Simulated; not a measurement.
# Effective band structure of K3MoF6, part 3 of 3

How much of the parent's band structure survives the superstructure in K3MoF6?

DFT, r2SCAN, plane-wave PAW, default files, scalar-relativistic.

So far: The starting structure; Unfolding onto the small cell.

### 2. Unfolding onto the small cell (continued)

Valence density in the ac plane of the conventional cell at fractional y = 0.000, with atoms of Mo and K and F within 0.2 Å of it. It is the smooth field of the valence electrons, not physical close to the nuclei.

Values in units of 1e0 e/Å³, 13 rows by 16 columns, each cell a mean:
```
4.5 1.4 0.9 4.7 2.8 0.3 0.5 2.5 2.9 1.0 0.2 1.6 5.3 1.7 0.8 3.8
0.9 0.3 0.1 0.2 0.1 0.0 0.1 0.3 0.4 0.1 0.0 0.1 0.2 0.1 0.2 0.7
7.1 1.0 0.1 0.0 0.0 0.0 0.2 1.5 2.1 0.4 0.0 0.0 0.0 0.0 0.4 4.9
4.2 0.6 0.0 0.0 0.0 0.0 0.5 5.8 8.4 1.1 0.1 0.0 0.0 0.0 0.3 2.9
0.3 0.1 0.0 0.1 0.1 0.1 0.2 1.1 1.5 0.3 0.1 0.1 0.1 0.0 0.1 0.2
2.1 0.6 0.1 0.9 2.7 0.9 0.5 2.6 3.1 0.9 0.6 2.5 1.5 0.2 0.3 1.7
3.9 1.4 0.2 2.8 9.8 2.9 1.1 5.2 6.0 2.0 1.5 8.8 5.2 0.4 0.8 3.4
1.3 0.4 0.1 0.4 1.2 0.5 0.4 1.6 1.9 0.6 0.3 1.1 0.7 0.1 0.2 1.1
0.4 0.1 0.0 0.0 0.0 0.0 0.2 2.0 2.8 0.5 0.1 0.0 0.0 0.0 0.1 0.3
6.4 0.9 0.1 0.0 0.0 0.0 0.4 5.6 8.1 1.1 0.1 0.0 0.0 0.0 0.4 4.4
5.0 0.7 0.1 0.0 0.0 0.0 0.1 0.7 1.0 0.2 0.0 0.0 0.0 0.0 0.3 3.5
1.1 0.4 0.2 0.4 0.3 0.1 0.1 0.6 0.7 0.2 0.1 0.2 0.5 0.2 0.2 0.9
5.4 1.7 1.2 7.1 4.2 0.3 0.7 3.0 3.5 1.2 0.2 2.3 7.9 2.4 0.9 4.7
```
Columns run along a (9.0 Å), rows up along c (9.0 Å), edges of the conventional cell, whose origin can differ from the input's. Atoms in or near the plane, at fractional coordinates: Mo at (0.00, 0.00), Mo at (0.50, 0.50), K at (0.50, 0.00), K at (0.00, 0.50), F at (0.77, 0.00), F at (0.27, 0.50), F at (0.23, 0.00), F at (0.73, 0.50), F at (0.50, 0.27), F at (0.00, 0.77), F at (0.00, 0.23), F at (0.50, 0.73).

Electrostatic potential energy in the ac plane of the conventional cell at fractional y = 0.000, with atoms of Mo and K and F within 0.2 Å of it. With pseudopotentials it is smooth inside the atoms' cores, unlike the true potential.

Values in eV, 13 rows by 16 columns, each cell a mean:
```
-47 -21  -1 -23 -13   7  -2 -27 -32  -9   6  -4 -24  -7 -10 -43
 -8   3   8   9   9   9   7   3   2   6   8   9   9   8   5  -4
-33   1   9   9   8   9   9  -4  -8   7   9   9   9   9   7 -25
-19   5   9   8   8   9   7 -29 -36   0   9   8   8   9   8 -13
  5   7   8   9   9   9   7  -4  -9   5   8   9   9   9   8   6
-23  -4   7   2 -12   0  -5 -34 -38 -13   3 -11  -3   8   1 -19
-41 -15   6 -14 -38 -18 -17 -50 -51 -30  -8 -37 -26   6  -5 -37
-13   0   7   7  -2   5  -1 -22 -27  -6   6  -1   4   8   4 -10
  5   8   9   9   9   9   7 -10 -15   5   9   9   9   9   8   6
-29   2   9   8   8   9   7 -27 -35   0   9   8   8   9   8 -21
-25   3   9   9   9   9   9   3   0   8   9   9   9   9   7 -18
-15   0   7   7   8   8   6  -2  -4   4   8   9   7   8   3 -11
-51 -26  -5 -32 -21   7  -4 -33 -38 -12   6 -10 -34 -13 -14 -48
```
Columns run along a (9.0 Å; values clipped at the 3rd and 97th percentile), rows up along c (9.0 Å), edges of the conventional cell, whose origin can differ from the input's. Atoms in or near the plane, at fractional coordinates: Mo at (0.00, 0.00), Mo at (0.50, 0.50), K at (0.50, 0.00), K at (0.00, 0.50), F at (0.77, 0.00), F at (0.27, 0.50), F at (0.23, 0.00), F at (0.73, 0.50), F at (0.50, 0.27), F at (0.00, 0.77), F at (0.00, 0.23), F at (0.50, 0.73).

Recipe: projected DOS times atomic cross section and asymmetry factor (linear light, 54.7° from the polarisation), occupied states only, Fermi edge at 300 K, a Lorentzian width of 0.2 eV growing by 0.03 eV per eV of binding energy, and a resolution of 0.1 eV. Curves are cut 10 eV under the photon energy, above any shell that the free atom's threshold puts out of reach, or at the lower edge of the window: 11.2 eV at 21.2 eV, 26.9 eV at 60 eV, 26.9 eV at 1486.7 eV and 26.9 eV at 9251.7 eV. A star in tables and legends marks shells that hold the states left over by the projection (0.4 % of the filled ones), a stand-in for orbitals that the files don't project on. Matrix elements of the solid and inelastic losses aren't modelled, nor non-dipole terms, which matter above 3 keV.

How the area divides among the shells (%):

```
shell  21.2 eV  60 eV  1486.7 eV  9251.7 eV
Mo 4d     22.4    2.2        9.3        4.5
 K 3p      0.0    7.0       38.2       26.8
 F 2s      0.0    8.5       40.8       63.9
 F 2p     77.6   82.2       11.3        3.0
```

States with weight above 0.08 nearest the zero at Γ of the zone, within the window kept, -7.0 to 6.6 eV (levels that the program groups as degenerate share a row):

```
E (eV)  weight, total  spin
 -5.05           2.18    up
 -4.99           2.24  down
 -4.81           0.41    up
 -4.66           0.40  down
 -0.14           1.50    up
  2.32           0.97    up
  2.47           0.98  down
  3.06           1.74  down
  4.02           1.24    up
  4.84           1.50  down
```

States with weight above 0.08 nearest the zero at R of the zone, within the window kept, -7.0 to 6.6 eV (levels that the program groups as degenerate share a row):

```
E (eV)  weight, total  spin
 -5.24           0.40    up
 -5.10           0.40  down
 -5.05           0.82    up
 -4.99           0.76  down
 -4.81           2.60    up
 -4.66           2.60  down
 -0.14           1.50    up
  3.06           1.26  down
  4.02           0.76    up
  4.84           0.50  down
```

At this level the gap is 2.32 eV on the path.

### 3. Results

```json
{
  "least gap of the main run, on its meshes and path": "2.32 eV",
  "valence top among the solved points": "0.00 eV, weight 0.50 at (0.00, 0.50, 0.00) of the small cell's zone",
  "conduction bottom among the solved points": "2.32 eV, weight 0.97 at (0.00, 0.00, 0.00) of the small cell's zone",
  "weight of the stored levels near the edges (6 eV each way at most) held by levels of under half a state": "12 %, in 7.2 levels a point",
  "strongest listed peak within 13 eV of the zero, at 1486.7 eV": "0.0 eV binding, mostly Mo 4d",
  "strongest listed peak within 13 eV of the zero, at 21.2 eV": "5.2 eV binding, mostly F 2p",
  "Mo 4d centre of the filled part": "-4.08 eV (4.2 states an atom)"
}
```

In words: In K3MoF6, 54 % of the unfolded weight of the stored levels near the edges (6 eV each way at most) lies in levels of weight 0.8 or more, which follow one band of the small cell, and 12 % in levels under 0.5 (counting the strongest levels, 40 or so a point); close or degenerate levels can share a band's weight without a visible splitting, and the cell has a gap of 2.32 eV. At 21.2 eV the valence spectrum has its highest listed peaks within 10.8 eV at 0.0 eV (Mo 4d), 5.2 eV (F 2p), 5.8 eV (F 2p) and 6.5 eV (F 2p). At 1486.7 eV the valence spectrum has its highest listed peaks within 13 eV at 0.0 eV (Mo 4d), 5.2 eV (F 2p), 5.8 eV (F 2p) and 6.6 eV (mixed, Mo 4d leading), and the deeper F 2s line at 25.1 eV is higher still. The shell named is the one with most of the intensity, cross sections included, not always the one with most states there. In the main run, from 1486.7 eV towards hard X-rays the F 2s share grows by 23 points, as its cross section falls more slowly with photon energy than those of the shells it gains on. The state is magnetic, reached from one typed start; no other magnetic start was tried. The structure comes from a computed Materials Project entry, not from a measurement. Semilocal Kohn–Sham gaps are too small. The small cell is a construct: the lattice that results if the sites told apart by the superstructure are taken as alike. No such crystal need exist. Point labels of the unfolded spectra are those of the small cell's ideal zone; band tables of other cells use their own zones, and a strained cell shifts the points a little. In an ordered cell, fractional weights come from the new period, which folds the small cell's bands onto each other and mixes them.

Cost of the run (SCF, states at listed k-points, bands and DOS, r2SCAN, spin-polarised, K3MoF6, 10 atoms, k-mesh 6×6×6, cutoff 500 eV, dense mesh 8×8×8): 88 s of wall time on 4 threads of AMD EPYC 7R13 (Zen 3), shared host.

[Logs are printed without paths, hosts, clocks, repeated set-up lines and the standing remarks that a program may print on its own settings, such as how far it seeks lower states.]

[Hosts, paths, dates, database ids (printed as entryN), source tags and the programs' standing remarks are cut or masked in the printed files.]

[Maps of the electrostatic potential energy from the program leave out the sawtooth potential of an applied field or a dipole correction, so their vacuum need not be flat; work functions include it.]
